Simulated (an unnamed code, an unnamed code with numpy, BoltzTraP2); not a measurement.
# YbI2: band edges, effective masses and transport, part 3 of 3

How do electrons and holes move in YbI2? Find the band edges, their curvature and the transport coefficients against doping.

unnamed code; DFT PBEsol, scalar-relativistic, plane waves, PAW.

So far, gap on the ground-state mesh (eV): step 2 (a first look on a coarse mesh) 0.866; step 3 (relaxing the structure) 0.706; step 5 (tighter thresholds) 0.703; step 6 (bands over the whole zone) 0.703.

### 8. Boltzmann transport at constant relaxation time

The bands are interpolated by star functions and summed on a fine mesh. With rigid bands and one relaxation time τ, the Seebeck coefficient is free of τ and the conductivities scale with it.

This step: DFT PBEsol, scalar-relativistic, plane waves, PAW (unnamed code with numpy post-processing).

This step gave:

```
hole density-of-states mass at 300 K     : 35.7 m_e, all valleys
electron density-of-states mass at 300 K : 1.89 m_e, all valleys; rough where light
gap used                                 : 0.6712 eV
```

Rigid bands, constant relaxation time; rows that the mesh does not resolve are left out; y agrees with x. Transport, by row, the first 40 of 48 rows:

| T (K) | doping (cm^-3, + holes) | mu - E_VBM (eV) | S x (uV/K) | S z (uV/K) | sigma/tau x (1/(Ω m s)) | sigma/tau z (1/(Ω m s)) | kappa_e/tau x (W/(m K s)) | kappa_e/tau z (W/(m K s)) | S² sigma/tau x (W/(m K² s)) | S² sigma/tau z (W/(m K² s)) | R_H, B along z (cm³/C) | Lorenz number (1e-8 V²/K²) | conductivity mass (m_e) | minority/majority carriers | mean S with tau ~ 1/DOS (uV/K) |
| --- | --- | --- | --- | --- | --- | --- | --- | --- | --- | --- | --- | --- | --- | --- | --- |
| 300 | -1.00e21 | 0.8343 | -64 | -0.7 | 6.41e19 | 2.77e18 | 4.20e14 | 1.61e13 | 2.63e11 | 1200000 | -0.00374 | 2.18 | 0.645 | 5.20e-14 | -49.7 |
| 300 | -3.00e20 | 0.7443 | -125.5 | -81 | 2.06e19 | 1.77e18 | 1.31e14 | 7.78e12 | 3.25e11 | 1.16e10 | -0.0123 | 2.08 | 0.589 | 5.60e-12 | -78.9 |
| 300 | -1.00e20 | 0.6945 | -198.7 | -164.8 | 7.08e18 | 7.22e17 | 4.28e13 | 2.99e12 | 2.79e11 | 1.96e10 | -0.0367 | 1.99 | 0.568 | 1.20e-10 | -144.2 |
| 300 | -3.00e19 | 0.6549 | -293.3 | -263 | 2.15e18 | 2.32e17 | 1.26e13 | 9.33e11 | 1.85e11 | 1.60e10 | -0.122 | 1.93 | 0.561 | 1.80e-9 | -235.1 |
| 300 | -1.00e19 | 0.624 | -385.2 | -355.9 | 7.18e17 | 7.87e16 | 4.18e12 | 3.14e11 | 1.06e11 | 9.97e9 | -0.367 | 1.91 | 0.558 | 1.80e-8 | -325.7 |
| 300 | -3.00e18 | 0.5919 | -487.9 | -459 | 2.16e17 | 2.38e16 | 1.25e12 | 9.45e10 | 5.13e10 | 5.01e9 | -1.22 | 1.9 | 0.558 | 2.00e-7 | -427.9 |
| 300 | -1.00e18 | 0.5633 | -582.3 | -553.5 | 7.19e16 | 7.94e15 | 4.16e11 | 3.15e10 | 2.44e10 | 2.43e9 | -3.67 | 1.9 | 0.557 | 1.80e-6 | -522.1 |
| 300 | -1.00e17 | 0.5036 | -780.6 | -751.8 | 7.19e15 | 7.95e14 | 4.17e10 | 3.16e9 | 4.38e9 | 4.49e8 | -36.7 | 1.9 | 0.557 | 1.90e-4 | -720.3 |
| 300 | 1.00e17 | 0.2815 | 1062 | 1013 | 1.25e14 | 8.52e12 | 2.89e9 | 2.94e8 | 1.41e8 | 8740000 | 49.4 | 7.85 | 32.8 | 1.90e-4 | 152.1 |
| 300 | 1.00e18 | 0.222 | 891.2 | 858.1 | 1.24e15 | 8.37e13 | 2.15e9 | 1.37e8 | 9.81e8 | 61700000 | 7.33 | 0.579 | 33.1 | 1.90e-6 | 821.3 |
| 300 | 3.00e18 | 0.1936 | 796.8 | 763.8 | 3.70e15 | 2.51e14 | 5.72e9 | 3.34e8 | 2.35e9 | 1.47e8 | 2.45 | 0.513 | 33.1 | 2.10e-7 | 738.7 |
| 300 | 1.00e19 | 0.1624 | 693.1 | 660.1 | 1.23e16 | 8.36e14 | 1.88e10 | 1.08e9 | 5.93e9 | 3.65e8 | 0.736 | 0.505 | 33.1 | 1.90e-8 | 636.3 |
| 300 | 3.00e19 | 0.134 | 598.4 | 565.5 | 3.70e16 | 2.51e15 | 5.62e10 | 3.24e9 | 1.32e10 | 8.01e8 | 0.245 | 0.504 | 33.2 | 2.10e-9 | 541.8 |
| 300 | 1.00e20 | 0.1028 | 494.8 | 461.8 | 1.23e17 | 8.30e15 | 1.87e11 | 1.08e10 | 3.01e10 | 1.77e9 | 0.0733 | 0.504 | 33.3 | 1.90e-10 | 438.2 |
| 300 | 3.00e20 | 0.0742 | 400.3 | 367.3 | 3.65e17 | 2.45e16 | 5.52e11 | 3.20e10 | 5.85e10 | 3.31e9 | 0.0242 | 0.502 | 33.6 | 2.00e-11 | 343.8 |
| 300 | 1.00e21 | 0.0425 | 297.2 | 264.1 | 1.18e18 | 7.73e16 | 1.76e12 | 1.03e11 | 1.04e11 | 5.39e9 | 0.00708 | 0.499 | 34.8 | 1.80e-12 | 241.2 |
| 600 | -1.00e21 | 0.8237 | -110.6 | -28.2 | 6.26e19 | 2.32e18 | 7.13e14 | 1.88e13 | 7.66e11 | 1.84e9 | -0.00378 | 1.89 | 0.663 | 2.50e-6 | -90.2 |
| 600 | -3.00e20 | 0.7133 | -197.4 | -126.7 | 1.97e19 | 1.22e18 | 2.13e14 | 7.05e12 | 7.68e11 | 1.96e10 | -0.0125 | 1.78 | 0.624 | 7.10e-5 | -154.8 |
| 600 | -1.00e20 | 0.6417 | -284.8 | -220.1 | 6.70e18 | 4.80e17 | 7.13e13 | 2.54e12 | 5.43e11 | 2.32e10 | -0.0372 | 1.74 | 0.61 | 8.40e-4 | -234.2 |
| 600 | -3.00e19 | 0.5745 | -384.9 | -322.4 | 2.04e18 | 1.54e17 | 2.17e13 | 7.97e11 | 3.02e11 | 1.60e10 | -0.123 | 1.74 | 0.605 | 0.01 | -331.4 |
| 600 | -1.00e19 | 0.52 | -471.6 | -410 | 7.35e17 | 5.61e16 | 8.21e12 | 3.09e11 | 1.64e11 | 9.44e9 | -0.341 | 1.83 | - | 0.082 | -418 |
| 600 | -3.00e18 | 0.479 | -536.2 | -475.6 | 3.36e17 | 2.58e16 | 4.55e12 | 1.81e11 | 9.67e10 | 5.83e9 | -0.745 | 2.22 | - | 0.4 | -485.2 |
| 600 | -1.00e18 | 0.4632 | -559.3 | -499.7 | 2.49e17 | 1.91e16 | 3.98e12 | 1.65e11 | 7.78e10 | 4.76e9 | -1 | 2.62 | - | 0.73 | -514.4 |
| 600 | -1.00e17 | 0.4558 | -569.5 | -510.6 | 2.16e17 | 1.66e16 | 3.85e12 | 1.63e11 | 7.01e10 | 4.32e9 | -1.16 | 2.92 | - | 0.97 | -531.6 |
| 600 | 1.00e17 | 0.4541 | -571.7 | -512.9 | 2.09e17 | 1.60e16 | 3.83e12 | 1.63e11 | 6.84e10 | 4.22e9 | -1.19 | 3 | - | 0.97 | -534.4 |
| 600 | 1.00e18 | 0.4467 | -581 | -523.1 | 1.82e17 | 1.39e16 | 3.78e12 | 1.65e11 | 6.14e10 | 3.82e9 | -1.37 | 3.41 | - | 0.73 | -549.7 |
| 600 | 3.00e18 | 0.431 | -597 | -542.3 | 1.35e17 | 1.04e16 | 3.94e12 | 1.79e11 | 4.82e10 | 3.05e9 | -1.83 | 4.78 | - | 0.4 | -575.5 |
| 600 | 1.00e19 | 0.3904 | -586.3 | -554.9 | 6.55e16 | 4.94e15 | 5.89e12 | 2.91e11 | 2.25e10 | 1.52e9 | -3.56 | 14.8 | - | 0.083 | -640.9 |
| 600 | 3.00e19 | 0.3375 | -248 | -311.3 | 3.47e16 | 2.40e15 | 1.01e13 | 5.59e11 | 2.13e9 | 2.32e8 | -4.52 | 48.4 | 35.7 | 0.011 | -712.4 |
| 600 | 1.00e20 | 0.2757 | 357.5 | 294.5 | 4.87e16 | 2.86e15 | 7.14e12 | 4.65e11 | 6.23e9 | 2.48e8 | -0.615 | 24.5 | 84.3 | 9.80e-4 | -651.9 |
| 600 | 3.00e20 | 0.2188 | 432.7 | 409.3 | 1.28e17 | 7.16e15 | 2.81e12 | 1.91e11 | 2.39e10 | 1.20e9 | 0.00332 | 3.69 | 96.5 | 1.10e-4 | -140.8 |
| 600 | 1.00e21 | 0.1561 | 351 | 334.4 | 4.12e17 | 2.28e16 | 1.22e12 | 8.35e10 | 5.08e10 | 2.55e9 | 0.0105 | 0.498 | 99.8 | 9.70e-6 | 238.1 |
| 900 | -1.00e21 | 0.8044 | -143.3 | -55.3 | 6.08e19 | 1.90e18 | 9.48e14 | 1.98e13 | 1.25e12 | 5.81e9 | -0.00382 | 1.72 | 0.685 | 0.0011 | -122 |
| 900 | -3.00e20 | 0.6703 | -237.1 | -155.8 | 1.93e19 | 8.97e17 | 2.86e14 | 6.67e12 | 1.09e12 | 2.18e10 | -0.0124 | 1.63 | 0.655 | 0.021 | -206.5 |
| 900 | -1.00e20 | 0.5853 | -315.4 | -237 | 7.59e18 | 3.93e17 | 1.14e14 | 2.83e12 | 7.55e11 | 2.21e10 | -0.0318 | 1.65 | - | 0.16 | -281.8 |
| 900 | -3.00e19 | 0.5359 | -364.2 | -287 | 4.21e18 | 2.25e17 | 6.87e13 | 1.82e12 | 5.59e11 | 1.85e10 | -0.0573 | 1.79 | - | 0.54 | -331.2 |
| 900 | -1.00e19 | 0.5198 | -380.1 | -303.1 | 3.46e18 | 1.86e17 | 5.96e13 | 1.64e12 | 5.00e11 | 1.71e10 | -0.0697 | 1.89 | - | 0.81 | -347.8 |
| 900 | -3.00e18 | 0.5141 | -385.6 | -308.8 | 3.23e18 | 1.74e17 | 5.69e13 | 1.59e12 | 4.80e11 | 1.66e10 | -0.0747 | 1.94 | - | 0.94 | -353.8 |
| 900 | -1.00e18 | 0.5124 | -387.2 | -310.4 | 3.16e18 | 1.71e17 | 5.62e13 | 1.58e12 | 4.74e11 | 1.64e10 | -0.0762 | 1.95 | - | 0.98 | -355.5 |
| 900 | -1.00e17 | 0.5117 | -387.9 | -311.1 | 3.14e18 | 1.69e17 | 5.59e13 | 1.57e12 | 4.72e11 | 1.64e10 | -0.0769 | 1.96 | - | 1 | -356.2 |

Mean of the diagonal. Table of Seebeck coefficient by p-type doping:

| p-type doping (cm^-3) | 300 K (μV/K) | 600 K (μV/K) | 900 K (μV/K) |
| --- | --- | --- | --- |
| 1.0e17 | 1046 | -552 | -362 |
| 1.0e18 | 880 | -562 | -363 |
| 3.0e18 | 786 | -579 | -365 |
| 1.0e19 | 682 | -576 | -370 |
| 3.0e19 | 588 | -269 | -385 |
| 1.0e20 | 484 | 336 | -421 |
| 3.0e20 | 389 | 425 | -400 |
| 1.0e21 | 286 | 346 | -32.8 |

The density of states has structure finer than the step of the table below, so its rows give means over 0.2 eV, whole bins alone (the curve runs from -1.5 to 2.16 eV). Peaks (eV: height): -0.14: 162, -0.10: 235.

Density of states against energy, zero at the valence-band maximum; means over each step:

| energy (eV) | density of states (states/eV/cell) |
| --- | --- |
| -0.4 | 0 |
| -0.2 | 35.7 |
| 0.0 | 34.3 |
| 0.2 | 0 |
| 0.4 | 0 |
| 0.6 | 0.0314 |
| 0.8 | 0.941 |
| 1.0 | 1.29 |
| 1.2 | 1.43 |
| 1.4 | 1.61 |
| 1.6 | 1.98 |
| 1.8 | 1.89 |
| 2.0 | 2.36 |

The hot, lightly doped rows show conduction by both carriers. Its onset is set by the gap, which a semilocal level does not get right.

Settings: bands on 18×18×8 points, 1515 star functions (5 a point), sums on 90×90×48; no shift of the gap.

The thermal density-of-states mass of electrons, 1.9 mₑ, agrees with 1.8 mₑ from the curvature and the valley count.

### 9. The same bands in BoltzTraP2

BoltzTraP2 reads the same dense bands, as an independent check.

This step: DFT PBEsol, scalar-relativistic, plane waves, PAW; rigid bands, constant relaxation time (BoltzTraP2 26.3.1).

Run with:

```console
$ btp2 -vv -n 2 interpolate -m 10 -e -0.1 -E 0.1 boltztrap.boltztrap
$ btp2 -vv -n 2 integrate interpolation.bt2 200:900:200
```

Numbers of over 12 decimals in the logs are rounded to 6 here.

What it wrote:

```text
[... loader messages cut ...]
INFO    │ successfully loaded a VASP calculation
INFO    │ Fermi energy: 0.323697
INFO    │ Number of independent second-order linear response tensors: 2
INFO    │ Nvalence (before BANDANA) = 58.0
INFO    │ BANDANA output
INFO    │ 22 0.305854 0.306532 True
INFO    │ 23 0.306165 0.307494 True
INFO    │ 24 0.306289 0.307541 True
INFO    │ 25 0.307185 0.308459 True
INFO    │ 26 0.307864 0.311095 True
INFO    │ 27 0.307916 0.311365 True
INFO    │ 28 0.308166 0.311365 True
INFO    │ 29 0.336031 0.401178 True
INFO    │ 30 0.380760 0.416854 True
INFO    │ 31 0.386081 0.437799 True
INFO    │ 32 0.389385 0.466799 True
INFO    │ 33 0.407899 0.475699 True
INFO    │ Nvalence (after BANDANA chops off low and high lying bands) = 14.0
INFO    │ there are 266 irreducible k points in the input
INFO    │ 2660 irreducible k points have been requested
INFO    │ 12 unique rotations
INFO    │ 31920 total k points in the sphere
INFO    │ 2814 irreducible k points have been generated
INFO    │ the interpolation took 0.269 s
INFO    │ about to save the results to <dir>
INFO    │ saving the results took 0.132 s
INFO    │ successfully loaded a BT2 calculation
INFO    │ Fermi energy: 0.323697
INFO    │ sucessfully loaded interpolation.bt2
INFO    │ rebuilding the bands took 0.554 s
INFO    │ computing the DOS took 0.259 s
INFO    │ smoothing the DOS took 0.000448 s
INFO    │ Temperatures: [200. 400. 600. 800.]
INFO    │ Fermi level from DFT: 0.323697
INFO    │ Refined Fermi level: 0.323743
INFO    │ Intrinsic chemical potential for each T: [0.32374266 0.32374266 0.32374266 0.32948439]
INFO    │ Chemical potentials: [0.32912493 0.32944154 0.32975814 0.33007475 0.33039135 0.33070795
INFO    │  ...
INFO    │ computing the FD moments took 0.0951 s
INFO    │ trace output file: interpolation.trace
INFO    │ conductivity/seebeck output file: interpolation.condtens
INFO    │ Hall coefficient output file: interpolation.halltens
INFO    │ JSON output file: interpolation.btj
```

The job ended after 3.5 s (2 threads of Intel Xeon 6975P-C (Granite Rapids), shared host; peak memory 0.79 GiB; 4.3 s of CPU time).

Resolved: 1.6 or more steps of the interpolation mesh to the thermal or Fermi wavevector, and some 400 points in the thermal shell; interpolated between the rows of .condtens and .halltens to the stated doping; y agrees with x. Transport, by row:

| T (K) | doping (cm^-3, + holes) | mu - E_VBM (eV) | S x (uV/K) | S z (uV/K) | sigma/tau x (1/(Ω m s)) | sigma/tau z (1/(Ω m s)) | kappa_e/tau x (W/(m K s)) | kappa_e/tau z (W/(m K s)) | R_H xyz, B along z (cm³/C) | resolved by the mesh |
| --- | --- | --- | --- | --- | --- | --- | --- | --- | --- | --- |
| 200 | -1.00e21 | 0.8356 | -40.9 | 5.8 | 6.30e19 | 2.90e18 | 3.07e14 | 1.25e13 | -0.00386 | no |
| 200 | -3.00e20 | 0.7502 | -86.8 | -59 | 2.06e19 | 1.99e18 | 9.78e13 | 7.10e12 | -0.0125 | no |
| 200 | -1.00e20 | 0.7053 | -150.7 | -130 | 7.23e18 | 8.07e17 | 2.99e13 | 2.83e12 | -0.0366 | no |
| 200 | -3.00e19 | 0.6738 | -236.5 | -220.5 | 2.22e18 | 2.63e17 | 8.87e12 | 8.61e11 | -0.121 | no |
| 200 | -1.00e19 | 0.6516 | -326.2 | -311.1 | 7.46e17 | 8.97e16 | 2.88e12 | 2.86e11 | -0.361 | no |
| 200 | -1.00e18 | 0.6104 | -522.9 | -507.6 | 7.48e16 | 9.07e15 | 2.82e11 | 2.86e10 | -3.62 | no |
| 400 | -1.00e21 | 0.8317 | -81.2 | -9.2 | 6.35e19 | 2.63e18 | 5.30e14 | 1.77e13 | -0.00377 | yes |
| 400 | -3.00e20 | 0.7357 | -154.5 | -98.7 | 2.03e19 | 1.56e18 | 1.62e14 | 7.71e12 | -0.0124 | yes |
| 400 | -1.00e20 | 0.6793 | -234.3 | -187.8 | 6.95e18 | 6.29e17 | 5.39e13 | 2.90e12 | -0.0369 | yes |
| 400 | -3.00e19 | 0.6308 | -331.8 | -288.7 | 2.11e18 | 2.02e17 | 1.61e13 | 9.06e11 | -0.123 | yes |
| 400 | -1.00e19 | 0.5908 | -424.6 | -382.5 | 7.05e17 | 6.85e16 | 5.35e12 | 3.05e11 | -0.368 | yes |
| 400 | -1.00e18 | 0.5106 | -621.7 | -580.2 | 7.09e16 | 6.93e15 | 5.41e11 | 3.10e10 | -3.66 | yes |
| 600 | -1.00e21 | 0.8236 | -110.5 | -28.1 | 6.25e19 | 2.31e18 | 7.15e14 | 1.88e13 | -0.00379 | yes |
| 600 | -3.00e20 | 0.7131 | -197.1 | -126.7 | 1.97e19 | 1.22e18 | 2.14e14 | 7.06e12 | -0.0125 | yes |
| 600 | -1.00e20 | 0.6414 | -284.4 | -219.9 | 6.70e18 | 4.79e17 | 7.15e13 | 2.55e12 | -0.0372 | yes |
| 600 | -3.00e19 | 0.5742 | -384.3 | -322.1 | 2.04e18 | 1.54e17 | 2.18e13 | 8.00e11 | -0.123 | yes |
| 600 | -1.00e19 | 0.5198 | -470.9 | -409.6 | 7.37e17 | 5.62e16 | 8.25e12 | 3.10e11 | -0.341 | yes |
| 800 | -1.00e21 | 0.8116 | -133.5 | -46.5 | 6.14e19 | 2.02e18 | 8.75e14 | 1.93e13 | -0.00381 | yes |
| 800 | -3.00e20 | 0.6848 | -226.4 | -147.8 | 1.93e19 | 9.79e17 | 2.60e14 | 6.62e12 | -0.0125 | yes |
| 800 | -1.00e20 | 0.5994 | -313 | -238.2 | 6.82e18 | 3.92e17 | 9.20e13 | 2.48e12 | -0.0357 | yes |
| 800 | -3.00e19 | 0.5343 | -386.6 | -313.4 | 2.83e18 | 1.69e17 | 4.11e13 | 1.18e12 | -0.0864 | yes |
| 800 | -1.00e19 | 0.5078 | -416.7 | -344 | 1.96e18 | 1.18e17 | 3.13e13 | 9.52e11 | -0.125 | yes |
| 800 | -1.00e18 | 0.4945 | -431.3 | -359 | 1.62e18 | 9.82e16 | 2.81e13 | 8.86e11 | -0.15 | no |
| 800 | 1.00e18 | 0.491 | -435 | -362.9 | 1.55e18 | 9.36e16 | 2.74e13 | 8.74e11 | -0.158 | no |

Where its mesh resolves the carriers it lies within 1 µV/K of the own sums, in the mean over directions.

### 10. What came out

| Quantity | Value |
| --- | --- |
| gap | 0.671 eV, indirect |
| valence-band maximum | Γ |
| conduction-band minimum | M |
| electron masses (mₑ) | 0.223, 1.01, 2.74 |
| electron valleys | 3 |
| hole masses along [100], from the top branch down (mₑ) | 6.27, 2.19, 6.52 |
| hole masses along [001], from the top branch down (mₑ) | 30.6, 30.6, 4.02 |
| Seebeck coefficient at 300 K, n-type 1e19 cm⁻³ (x, y, z) | -385, -385, -356 µV/K |
| Seebeck coefficient at 300 K, p-type 1e19 cm⁻³ (x, y, z) | 693, 693, 660 µV/K |

What this shows: YbI2 has an indirect gap of 0.67 eV at this level, from Γ to M, with conductivity masses of 0.51 mₑ (from the curvature) for electrons and 33 mₑ (thermal average) for holes. The conduction valley is strongly anisotropic: its heaviest mass is 12 times its lightest. The valence top is 2-fold degenerate, so holes have several branches whose masses depend on direction. At 1e20 cm⁻³ and 300 K the power factor over τ is larger for electrons, by a factor of 9.3; equal relaxation times are assumed, which favours heavy bands. At low doping and high temperature, carriers excited across this gap cut the Seebeck coefficient and raise the Lorenz number. BoltzTraP2 and the finer own interpolation differ by 0 µV/K in the median over 5 shared points, 1 at most. Between 1e17 and 1e18 cm⁻³ the Seebeck coefficient of electrons falls by 198 µV/K, the (k/e) ln 10 = 198 µV/K a decade of a non-degenerate gas. At 300 K and 1e18 cm⁻³ the holes give a Lorenz number of 0.58e-8 V²/K², against 1.86e-8 for one parabolic band: bands that are flat along one direction or narrow against kT pull it down (1.49e-8 in two dimensions). Holes this heavy tend to trap themselves as small polarons, for which band transport fails. Semilocal functionals usually give gaps that are too small, and light masses that are too light along with them. Spin–orbit coupling is left out, which can shift and split bands of the heavier elements. The run has no spin, although the cell holds d or f elements that can carry moments. If the crystal is layered, the relaxed spacing and all that follows from it lack the dispersion forces that bind the layers.

[Launcher and loader lines and one remark on files are left out of these logs.]

[Logs are printed without paths, hosts, clocks, repeated set-up lines and the standing remarks that a program may print on its own settings, such as how far it seeks lower states.]

[Hosts, paths, dates, database ids (printed as entryN), source tags and the programs' standing remarks are cut or masked in the printed files.]
